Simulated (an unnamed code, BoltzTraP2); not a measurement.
**Band extrema and thermoelectric coefficients of CuCl**

How do electrons and holes move in CuCl? Find the band edges, their curvature and the transport coefficients against doping.

Program: the unnamed code. Level of theory: DFT PBEsol, scalar-relativistic, plane waves, PAW. Results are calculated unless marked as measured.

## Step 1: The starting structure

The structure is hexagonal, space group P6_3mc (No. 186). The conventional cell has a = 3.910 Å, b = 3.910 Å, c = 6.420 Å, α = 90.00°, β = 90.00°, γ = 120.00°. Cu has 4 Cl at 2.38 to 2.47 Å nearest. Cl has 4 Cu at 2.38 to 2.47 Å nearest. Farther neighbours and most contacts between anions are not listed.

## Step 2: A first look on a coarse mesh

A cheap first run: it tells metal from semiconductor and sets the mesh and the occupations of what follows.

Contents of input.yaml:

```yaml
crystal:
  lattice:
    - [3.91, 0.0, 0.0]
    - [-1.955, 3.386159, 0.0]
    - [0.0, 0.0, 6.42]
  atoms:
    - { symbol: Cu, position: [0.333333, 0.666667, 0.0] }
    - { symbol: Cu, position: [0.666667, 0.333333, 0.5] }
    - { symbol: Cl, position: [0.333333, 0.666667, 0.385] }
    - { symbol: Cl, position: [0.666667, 0.333333, 0.885] }
kpoints:
  mp_grid: { grid: [6, 6, 4] }
hamiltonian:
  xc: pbesol
scf:
  occupations: { method: gaussian, width: 0.1 }
output:
  forces: true
  stress: true
  eigenvalues: true
```

Started as:

```sh
$ dft run input.yaml --threads 2 --pin off --max-ram 5120MiB --backend cpu --events-out ev --progress --plain --runs-dir out
```

Numbers of over 12 decimals in the logs are rounded to 6 here.

What it wrote:

```text
Warning: the atoms were moved onto the symmetric positions of the space group found under crystal.symmetry.tolerance 1.0e-5 (fractional; no operation is sought that the atoms, as they stand in a round, miss by more than twice it, and no atom is moved by as much as it), and the run uses the moved positions. Before a round's move an operation carried an atom to 3.91e-6 Å from where it should land, the largest such dist [...]
Engine: dft, x86_64-unknown-linux-gnu
Pseudopotentials: kind: paw
Pseudopotential: Cu, paw, valence charge 19, recommended cutoff 420 eV (normal), Cu.paw
Pseudopotential: Cl, paw, valence charge 7, recommended cutoff 420 eV (normal), Cl.paw
Functional definition: PBEsol
  exchange = pbesol_x
  correlation = pbesol_c
Crystal: 4 atoms, lattice volume = 85.000 Å³
Basis set: ecut = 420 eV, 1689 PW (Γ), exchange–correlation on 54×54×90 points (8 copies of the dense FFT grid, shifted against one another)
Bands: 32, of which v1, the nominal top of the filled ones, is band 26 counted from 1 (25 counted from 0)
Symmetry: 12 space group operations
Space group: P63mc (ITA 186), of the structure as read, at distance tolerance 4.4e-5 Å
k-points: 21 of 144 (time reversal used)
Non-local potential: Cu, projectors of the file, l = 0: 3, l = 1: 2, l = 2: 3, l = 3: 1
Non-local potential: Cl, projectors of the file, l = 0: 2, l = 1: 2, l = 2: 2
PAW form: soft (Blöchl's): semilocal exchange-correlation on the pseudo side does not see the compensation charge
PAW frozen core: Cu, regenerated for the run's functional, and the local potential with it (the file was generated under x = pbe(κ = 0.804, μ = 0.219515), c = pbe(β = 0.066725))
PAW frozen core: Cl, regenerated for the run's functional, and the local potential with it (the file was generated under x = pbe(κ = 0.804, μ = 0.219515), c = pbe(β = 0.066725))
PAW one-centre angular grid: Cu, 590 points (default); XC on 64 Gauss nodes
PAW one-centre angular grid: Cl, 110 points (default); XC on 64 Gauss nodes
Initial density: superposition of atomic densities (neutral atoms: chi_scale 0, normalization atom), corrected by the library's trained network
Initial wavefunctions: pseudopotential atomic-orbital guess
Functional: x = pbesol(κ = 0.804, μ = 0.123457), c = pbesol(β = 0.046)
SCF iter   1: F=—  HF=-15300.400572 eV  |F-HF|=—  |Δ(HF+E_count)|=         —  Δρ=9.62e-3  dr2=5.34e-2  ethr=1.77e-3  ⟨swp⟩=5.8  Hψ=2785  notcnv=0
preconditioner: auto → Resta (q_TF=auto, 2.514 Å⁻¹)  ε∞=8.0  [insulator: Δε(μ)=0.231 eV  Ē_g=9.150 eV  σ=0.100 eV  W_gap=0.89  n_scr=22 (ndim 8)  ℏωp=24.2 eV  f_vac=0.165  D(μ)=0.06/eV (n_scr^D=0)  ε∞_Penn≈8.0]
SCF iter   2: F=—  HF=-15300.392598 eV  |F-HF|=—  |Δ(HF+E_count)|=   7.97e-3  Δρ=5.78e-3  dr2=2.00e-2  ethr=1.03e-4  ⟨swp⟩=2.9  Hψ=1435  notcnv=0  defer=40
SCF iter   3: F=—  HF=-15300.386387 eV  |F-HF|=—  |Δ(HF+E_count)|=   6.21e-3  Δρ=2.25e-3  dr2=4.32e-3  ethr=3.84e-5  ⟨swp⟩=3.0  Hψ=1193  notcnv=0  defer=19
automatic band count: iteration 3 solves 31 bands in place of 32: the levels show a gap, and the empty bands left out lie too high to hold charge; the band table lists the bands solved (type scf.n_extra_bands for more)
SCF iter   4: F=—  HF=-15300.385416 eV  |F-HF|=—  |Δ(HF+E_count)|=   9.71e-4  Δρ=5.30e-4  dr2=3.18e-4  ethr=8.30e-6  ⟨swp⟩=3.0  Hψ=1129  notcnv=0  defer=19
SCF iter   5: F=—  HF=-15300.385498 eV  |F-HF|=—  |Δ(HF+E_count)|=   8.18e-5  Δρ=1.38e-4  dr2=2.54e-5  ethr=6.11e-7  ⟨swp⟩=2.0  Hψ=943  notcnv=0  defer=19
SCF iter   6: F=—  HF=-15300.385506 eV  |F-HF|=—  |Δ(HF+E_count)|=   8.04e-6  Δρ=3.96e-5  dr2=1.49e-6  ethr=4.88e-8  ⟨swp⟩=2.0  Hψ=1009  notcnv=0  defer=19
SCF iter   7: F=—  HF=-15300.385508 eV  |F-HF|=—  |Δ(HF+E_count)|=   2.00e-6  Δρ=3.03e-5  dr2=7.31e-7  ethr=2.86e-9  ⟨swp⟩=2.0  Hψ=969  notcnv=0  defer=19
SCF iter   8: F=-15300.385509 eV  HF=-15300.385509 eV  |F-HF|=3.46e-8  |Δ(HF+E_count)|=   5.80e-7  Δρ=5.61e-6  dr2=2.10e-8  ethr=1.92e-10  ⟨swp⟩=6.5  Hψ=2916  notcnv=0
the search or the solves at the SCF's close seem to have found levels that the self-consistency loop had missed (the run counts 1). By its estimate they hold under 1e-12 electrons; where the run keeps them, the occupations were computed again with them
SCF 1 converged in 8 iterations: F = -15300.385509 eV  dr2 = 2.10e-8
  greatest PAW one-centre occupation: 1.000 electrons in one spin orbital (limit 2), on the Cu atom at site 1 (counted from 0), in its partial waves of l = 0
SCF converged after 8 iterations
Free energy (F): -15300.385509 eV
Harris-Foulkes:  -15300.385509 eV  (|F-HF|=3.46e-8)
Internal energy: -15300.385439 eV  (E = F + TS)
E sigma→0 (E₀):  -15300.385474 eV
Entropy (-TS):   -0.000070 eV (-0.017 meV/atom)
Fermi energy:    6.548641 eV
--- Per-component energies (eV) ---
  E_band       = -1077.899553
  E_kinetic    = 920.424628
  E_local      = -11972.230500  (includes V_loc(G=0)·N_el)
  E_nonlocal   = 880.153777
  E_hartree    = 5256.683508
  E_xc         = -382.083046
  E_vxc        = -463.155501  (∫ρ·V_xc dr)
  E_paw        = -4570.348410  (= ΣΔE_a)
  E_vpaw       = -956.448766  (= ΣTr[D̂ρ^β])
  E_aug_tail   = 0.000757  (compensation charges beyond the density's cutoff)
  E_ewald      = -5433.555422
  E_core_change = 0.569269  (= ΣΔE_core)
  E_smearing   = -0.000070  (= −TS)
  E_closure    = -0.000000  (closes the sum)
  Σ components = -15300.385509   (vs F -15300.385509, Δ=0.00e0)
--- Forces (eV/Å), atoms counted from 1 ---
  atom   1  Cu    -0.00000000     0.00000000     0.02549927
  atom   2  Cu     0.00000000    -0.00000000     0.02549927
  atom   3  Cl     0.00000000    -0.00000000    -0.02548611
  atom   4  Cl     0.00000000     0.00000000    -0.02548611
  max |Σ_I F_I| component: 2.63e-5 eV/Å
--- Stress (GPa, compression-positive) ---
       -5.849844       0.000000       0.000000
        0.000000      -5.849844      -0.000000
       -0.000000      -0.000000      -6.021704
  P = ⅓ Tr σ = -5.9071 GPa (-59.071 kbar)
--- Band table (eV; the first three rows and the last of 21) ---
  k-point 0: bands = [... 22 lower, 5.9442, 6.1449, 6.3709, 6.3709, 6.7061, 8.8039, 12.7438, 12.8958, ... 1 higher]
  k-point 1: bands = [... 22 lower, 5.9984, 5.9984, 6.3018, 6.3018, 7.3489, 8.7473, 12.3196, 12.5299, ... 1 higher]
  k-point 2: bands = [... 22 lower, 6.1430, 6.1430, 6.1430, 6.1430, 8.3044, 8.3044, 11.9650, 11.9650, ... 1 higher]
  k-point 20: bands = [... 22 lower, 5.3092, 5.3092, 5.6182, 5.6182, 10.4809, 10.4809, 11.9545, 11.9545, ... 1 higher]
```

Elapsed: 1.7 s, on 2 threads of Intel Xeon 6975P-C (Granite Rapids), shared host; peak memory 0.41 GiB.

Numbers from this step:

```yaml
free_energy: -15300.3855 eV
pressure: -5.907 GPa
energy_per_atom: -3825.0964 eV
volume_per_atom: 21.25 Å³
vbm_k: 0, 0, 0
cbm_k: 0, 0, 0
gap_on_the_ground_state_mesh: 0.3352 eV
direct_gap_on_the_ground_state_mesh: 0.3352 eV
```

The cell starts stretched (-5.9 GPa), and the mesh shows a gap of 0.34 eV.

## Step 3: Relaxing the structure

Gaps and masses hang on the geometry, which is therefore relaxed at this level first.

input.yaml, the sections that differ from step 2:

```yaml
kpoints:
  mp_grid: { grid: [12, 12, 6] }
scf:
  occupations: { method: gaussian, width: 0.02 }
output:
  forces: true
  stress: true
  eigenvalues: true
  write_density: true
  write_potential: true
  elf: true
  volumetric_format: npy
relax:
  adjacent_minimum: "off"
  f_tol: 0.005
  max_steps: 80
  cell: { stress_tol: 0.05 }
# crystal, hamiltonian: as in step 2
```

What it wrote:

```text
[...]
Crystal: 4 atoms, lattice volume = 85.000 Å³
Basis set: ecut = 420 eV, 1689 PW (Γ), exchange–correlation on 54×54×90 points (8 copies of the dense FFT grid, shifted against one another)
Bands: 32, of which v1, the nominal top of the filled ones, is band 26 counted from 1 (25 counted from 0)
Symmetry: 12 space group operations
[...]
k-points: 76 of 864 (time reversal used)
[...]
SCF iter   1: F=—  HF=-15300.401548 eV  |F-HF|=—  |Δ(HF+E_count)|=         —  Δρ=9.57e-3  dr2=5.33e-2  ethr=1.77e-3  ⟨swp⟩=6.5  Hψ=10416  notcnv=0
[...]
SCF iter   8: F=-15300.386753 eV  HF=-15300.386753 eV  |F-HF|=1.77e-8  |Δ(HF+E_count)|=   3.82e-7  Δρ=7.66e-6  dr2=3.17e-8  ethr=1.92e-10  ⟨swp⟩=9.9  Hψ=17554  notcnv=0
SCF 1 converged in 8 iterations: F = -15300.386753 eV  dr2 = 3.17e-8
[...]
relax step   1: F+E_penalty+E_count = -15300.38675294 eV  Δ(F+E_penalty+E_count) = +0.000e0 eV  max|allowed force component| = 2.522e-2 eV/Å  Δτ_max = 0.0000 Å  P = -5.909 GPa  Ω = 85.000 Å³  (8 SCF iters, dr2 threshold 1.00e-7 eV, accepted)
Crystal: 4 atoms, lattice volume = 79.992 Å³
Basis set: ecut = 420 eV, 1545 PW (Γ), exchange–correlation on 54×54×90 points (8 copies of the dense FFT grid, shifted against one another)
[...]
iter 1 solved again at ethr=9.38e-6 eV; its pass at ethr=3.10e-3 eV (dr2=4.88e-3 eV) is discarded
[...]
SCF iter   6: F=-15300.544016 eV  HF=-15300.544015 eV  |F-HF|=4.76e-7  |Δ(HF+E_count)|=   4.96e-6  Δρ=2.06e-5  dr2=2.83e-7  ethr=7.69e-10  ⟨swp⟩=7.5  Hψ=17127  notcnv=0
SCF 2 converged in 6 iterations: F = -15300.544016 eV  dr2 = 2.83e-7
relax step   2: F+E_penalty+E_count = -15300.54401580 eV  Δ(F+E_penalty+E_count) = -1.573e-1 eV  max|allowed force component| = 6.891e-2 eV/Å  Δτ_max = 0.0017 Å  P = -3.848 GPa  Ω = 79.992 Å³  energy of the carried Pulay correction = +1.468e-3 eV  (6 SCF iters, dr2 threshold 4.00e-7 eV, accepted)
Crystal: 4 atoms, lattice volume = 71.769 Å³
Basis set: ecut = 420 eV, 1387 PW (Γ), exchange–correlation on 54×54×90 points (8 copies of the dense FFT grid, shifted against one another)
[...]
SCF iter   7: F=-15300.610903 eV  HF=-15300.610903 eV  |F-HF|=2.14e-7  |Δ(HF+E_count)|=   2.79e-6  Δρ=1.73e-5  dr2=1.59e-7  ethr=7.69e-10  ⟨swp⟩=10.3  Hψ=18572  notcnv=0
SCF 3 converged in 7 iterations: F = -15300.610903 eV  dr2 = 1.59e-7
  Residual-converged pass: ⟨swp⟩=1.0  Hψ=2736  notcnv=0  max |occ|·‖R‖ = 7.1e-9 eV (tolerance 1.0e-8 eV)  dr2=1.59e-7  dr2_onsite=7.52e-8  max |Δocc| = 2.0e-128
relax step   3: F+E_penalty+E_count = -15300.61090326 eV  Δ(F+E_penalty+E_count) = -6.689e-2 eV  max|allowed force component| = 2.090e-2 eV/Å  Δτ_max = 0.0151 Å  P = +2.164 GPa  Ω = 71.769 Å³  energy of the carried Pulay correction = +4.084e-3 eV  (7 SCF iters, dr2 threshold 4.00e-7 eV, accepted)
[...]
relax step   4: F+E_penalty+E_count = -15300.63222754 eV  Δ(F+E_penalty+E_count) = -2.132e-2 eV  max|allowed force component| = 2.739e-3 eV/Å  Δτ_max = 0.0328 Å  P = -0.130 GPa  Ω = 74.156 Å³  energy of the carried Pulay correction = +3.296e-3 eV  (7 SCF iters, dr2 threshold 4.00e-7 eV, accepted)
[...]
relax step   5: F+E_penalty+E_count = -15300.63259881 eV  Δ(F+E_penalty+E_count) = -3.713e-4 eV  max|allowed force component| = 2.302e-3 eV/Å  Δτ_max = 0.0046 Å  P = -0.017 GPa  Ω = 73.995 Å³  energy of the carried Pulay correction = +3.349e-3 eV  (5 SCF iters, dr2 threshold 1.22e-7 eV, accepted)
Basis set: ecut = 420 eV, 1425 PW (Γ), exchange–correlation on 50×50×90 points (8 copies of the dense FFT grid, shifted against one another)
[...]
SCF iter   8: F=-15300.628642 eV  HF=-15300.628642 eV  |F-HF|=9.09e-12  |Δ(HF+E_count)|=  7.28e-11  Δρ=6.69e-8  dr2=5.22e-12  ethr=1.00e-12  ⟨swp⟩=5.2  Hψ=9911  notcnv=0
SCF 6 converged in 8 iterations: F = -15300.628642 eV  dr2 = 5.22e-12
relax step   6: F+E_penalty+E_count = -15300.62864189 eV  Δ(F+E_penalty+E_count) = +3.957e-3 eV  max|allowed force component| = 2.429e-3 eV/Å  Δτ_max = 0.0000 Å  P = -0.010 GPa  Ω = 73.995 Å³  stress off target by 1.66e-2 GPa  SCF on the basis re-selected at this cell (its energy is not comparable with the rows above)  (8 SCF iters)
basis re-selected at this cell: Δ(F+E_penalty+E_count) = +3.957e-3 eV, ΔP = +0.007 GPa vs the last step (what re-selecting the basis moved, of the pressure what is left beyond the Pulay correction that the steps carried, after the strain that the cell walked since its last selection, with what the two solves' SCF thresholds leave and, on support functions, any second-order correction that the steps lacked; it is no measure of the basis error at this ecutwfc). The dense FFT grid was sized anew with the basis: this SCF ran on 25×25×45 points, the steps before it on 27×27×45, so part of this shift can come from that change (see relax.cell in the input reference). [rest of the remark cut]
SCF converged after 8 iterations
Free energy (F): -15300.628642 eV
[...]
Internal energy: -15300.628642 eV  (E = F + TS)
E sigma→0 (E₀):  -15300.628642 eV
Fermi energy:    8.462281 eV
[...]
--- Forces (eV/Å), atoms counted from 1 ---
  atom   1  Cu    -0.00000000     0.00000000     0.00242913
  atom   2  Cu     0.00000000    -0.00000000     0.00242913
  atom   3  Cl     0.00000000    -0.00000000    -0.00242913
  atom   4  Cl    -0.00000000     0.00000000    -0.00242913
  max |Σ_I F_I| component: 4.65e-9 eV/Å
--- Stress (GPa, compression-positive) ---
       -0.016578       0.000000      -0.000000
        0.000000      -0.016578       0.000000
       -0.000000       0.000000       0.004324
  P = ⅓ Tr σ = -0.0096 GPa (-0.096 kbar)
--- Band table (eV; the first three rows and the last of 76) ---
  k-point 0: bands = [... 22 lower, 7.4747, 8.0983, 8.1646, 8.1646, 8.7595, 11.0410, 14.7277, 14.8115, ... 2 higher]
  k-point 1: bands = [... 22 lower, 7.5122, 7.8487, 8.1116, 8.1116, 9.1715, 11.0173, 14.5101, 14.8332, ... 2 higher]
  k-point 2: bands = [... 22 lower, 7.6228, 7.6228, 7.9711, 7.9711, 9.8909, 10.8974, 14.1270, 14.3740, ... 2 higher]
  k-point 75: bands = [... 22 lower, 6.8269, 6.8269, 7.2240, 7.2240, 12.6107, 12.6107, 13.6750, 13.6750, ... 2 higher]
--- Relaxed structure (5 steps of the walk, 5 accepted, 1 SCFs on fresh bases) ---
  F+E_penalty+E_count = -15300.62864189 eV   max|allowed force component| = 2.429e-3 eV/Å   (the final SCF, on the basis selected at the relaxed cell)
  cell:  # Å, volume = 73.9947 Å³
    - [3.718603, 0.0, 0]
    - [-1.859301, 3.220404, 0]
    - [0, 0.0, 6.178892]
  atoms:
    - { symbol: Cu, position: [0.333333, 0.666667, 0.00844857] }
    - { symbol: Cu, position: [0.666667, 0.333333, 0.508449] }
    - { symbol: Cl, position: [0.333333, 0.666667, 0.376551] }
    - { symbol: Cl, position: [0.666667, 0.333333, 0.876551] }
```

It took 29 s on 2 threads; peak memory 0.52 GiB.

Relaxation path:

| step | energy less that of the first step (eV) | largest force component (eV/Å) | pressure (GPa) | volume (Å³) |
| --- | --- | --- | --- | --- |
| 1 | 0.0000 | 0.0252 | -5.91 | 85.00 |
| 2 | -0.1573 | 0.0689 | -3.85 | 79.99 |
| 3 | -0.2242 | 0.0209 | 2.16 | 71.77 |
| 4 | -0.2455 | 0.0027 | -0.13 | 74.16 |
| 5 | -0.2458 | 0.0023 | -0.02 | 73.99 |
| 6* | -0.2419 | 0.0024 | -0.01 | 73.99 |

Relaxation steps marked * repeat the geometry before them on a plane-wave basis chosen anew for their cell, so energy and pressure can jump there.

Forces are held to the 12 operations that the run works with; a distortion that breaks them can't arise in this run.

| conventional cell, symmetrised | before | after | change |
| --- | --- | --- | --- |
| a (Å) | 3.910 | 3.719 | -4.9 % |
| b (Å) | 3.910 | 3.719 | -4.9 % |
| c (Å) | 6.420 | 6.179 | -3.8 % |
| volume (Å³/atom) | 21.25 | 18.50 | -12.9 % |

The atoms that moved most (Å, as changes of fractional coordinates times the final cell):

| atom | dx | dy | dz | length |
| --- | --- | --- | --- | --- |
| Cl4 | 0.000 | 0.000 | -0.052 | 0.052 |
| Cu1 | 0.000 | 0.000 | 0.052 | 0.052 |
| Cu2 | 0.000 | 0.000 | 0.052 | 0.052 |
| Cl3 | 0.000 | 0.000 | -0.052 | 0.052 |

Final coordinates:

```xyz
4
Lattice="3.7186 0.0000 0.0000 -1.8593 3.2204 0.0000 0.0000 0.0000 6.1789" Properties=species:S:1:pos:R:3 pbc="T T T"
Cu    0.0000    2.1469    0.0522
Cu    1.8593    1.0735    3.1416
Cl    0.0000    2.1469    2.3267
Cl    1.8593    1.0735    5.4161
```

Numbers from this step:

* free energy: -15300.6286 eV
* pressure: -0.009611 GPa
* energy per atom: -3825.1572 eV
* volume per atom: 18.50 Å³
* gap on the ground-state mesh: 0.5949 eV
* direct gap on the ground-state mesh: 0.5949 eV

Electrostatic potential energy in the ac plane at fractional y = 0.333, with atoms of Cu and Cl within 0.2 Å of it. With pseudopotentials it is smooth inside the atoms' cores, unlike the true potential.

Ten even steps from '0' (-45 eV) to '9' (12 eV), each cell a mean:
```
99999985211478
99999973000258
99999962000158
99999973000268
99999986312479
99999998766799
99999999888999
99999998877899
99999987434689
99999974100268
99999962000158
99999962000158
99999974101368
99999987544689
99999999888899
99999999999999
99999999999999
99999999999999
99999999999999
99999999999999
99999999999999
99999999989999
99899998766899
```
Columns run along a (3.7 Å; values clipped at the 3rd and 97th percentile), rows up along c (6.2 Å). Atoms in or near the plane, at fractional coordinates: Cu at (0.67, 0.51), Cl at (0.67, 0.88).

ELF in the ac plane at fractional y = 0.333, with atoms of Cu and Cl within 0.2 Å of it. It is the smooth field of the valence electrons, not physical close to the nuclei.

Values, 23 rows by 14 columns, each cell a mean:
```
0.22 0.13 0.13 0.13 0.17 0.41 0.74 0.84 0.82 0.77 0.79 0.85 0.81 0.59
0.31 0.14 0.12 0.13 0.23 0.54 0.81 0.84 0.70 0.52 0.61 0.81 0.85 0.71
0.39 0.16 0.11 0.13 0.28 0.62 0.83 0.82 0.58 0.31 0.44 0.77 0.85 0.76
0.39 0.15 0.08 0.11 0.28 0.61 0.81 0.83 0.71 0.56 0.64 0.80 0.83 0.74
0.32 0.11 0.05 0.08 0.23 0.53 0.76 0.83 0.84 0.82 0.83 0.84 0.80 0.66
0.20 0.07 0.03 0.05 0.14 0.35 0.60 0.75 0.82 0.85 0.84 0.78 0.67 0.47
0.10 0.04 0.02 0.03 0.07 0.16 0.29 0.39 0.45 0.47 0.46 0.42 0.33 0.22
0.08 0.04 0.03 0.03 0.06 0.11 0.15 0.15 0.16 0.16 0.16 0.16 0.15 0.13
0.10 0.07 0.06 0.06 0.09 0.12 0.14 0.16 0.19 0.22 0.20 0.17 0.15 0.13
0.13 0.13 0.14 0.14 0.13 0.14 0.17 0.22 0.38 0.52 0.46 0.27 0.18 0.15
0.16 0.23 0.29 0.26 0.19 0.14 0.17 0.27 0.59 0.83 0.73 0.37 0.20 0.14
0.23 0.40 0.49 0.45 0.31 0.17 0.16 0.26 0.58 0.81 0.71 0.35 0.19 0.14
0.35 0.56 0.65 0.60 0.45 0.23 0.14 0.19 0.34 0.46 0.40 0.24 0.15 0.15
0.46 0.64 0.70 0.67 0.54 0.31 0.15 0.15 0.21 0.24 0.22 0.17 0.13 0.19
0.51 0.65 0.70 0.67 0.57 0.37 0.18 0.14 0.16 0.18 0.17 0.14 0.14 0.25
0.46 0.59 0.64 0.61 0.52 0.34 0.18 0.13 0.13 0.15 0.14 0.12 0.14 0.24
0.34 0.46 0.51 0.49 0.39 0.25 0.13 0.09 0.08 0.09 0.09 0.08 0.10 0.17
0.17 0.24 0.28 0.26 0.21 0.13 0.07 0.04 0.03 0.03 0.03 0.03 0.05 0.09
0.10 0.13 0.15 0.14 0.11 0.07 0.04 0.03 0.03 0.03 0.03 0.03 0.04 0.06
0.10 0.12 0.14 0.13 0.11 0.08 0.06 0.06 0.08 0.09 0.09 0.07 0.06 0.07
0.12 0.15 0.16 0.15 0.13 0.12 0.15 0.24 0.35 0.40 0.38 0.29 0.18 0.12
0.14 0.15 0.17 0.16 0.14 0.17 0.32 0.52 0.65 0.69 0.68 0.59 0.40 0.22
0.15 0.14 0.15 0.15 0.14 0.25 0.54 0.74 0.81 0.82 0.82 0.78 0.64 0.36
```
Columns run along a (3.7 Å), rows up along c (6.2 Å). Atoms in or near the plane, at fractional coordinates: Cu at (0.67, 0.51), Cl at (0.67, 0.88).

Valence density in the ac plane at fractional y = 0.333, with atoms of Cu and Cl within 0.2 Å of it. It is the smooth field of the valence electrons, not physical close to the nuclei.

Ten steps, logarithmic in the rise over the least value, from '0' (0 e/Å³) to '9' (48 e/Å³), each cell a mean:
```
00000112333221
00000123322321
00000123201321
00000122322321
00000012333211
00000011222110
00000001111100
00000000111100
00000001343210
00000013677420
00000025899631
00000024899631
00110013676421
01111011343210
01110000111000
00000000000000
00000000000000
00000000000000
00000000000000
00000000000000
00000000000000
00000000111000
00000011222110
```
Columns run along a (3.7 Å), rows up along c (6.2 Å). Atoms in or near the plane, at fractional coordinates: Cu at (0.67, 0.51), Cl at (0.67, 0.88).

(Continued in part 2 of 3.)

[Launcher and loader lines and one remark on files are left out of these logs.]

[Logs are printed without paths, hosts, clocks, repeated set-up lines and the standing remarks that a program may print on its own settings, such as how far it seeks lower states.]

[Hosts, paths, dates, database ids (printed as entryN), source tags and the programs' standing remarks are cut or masked in the printed files.]
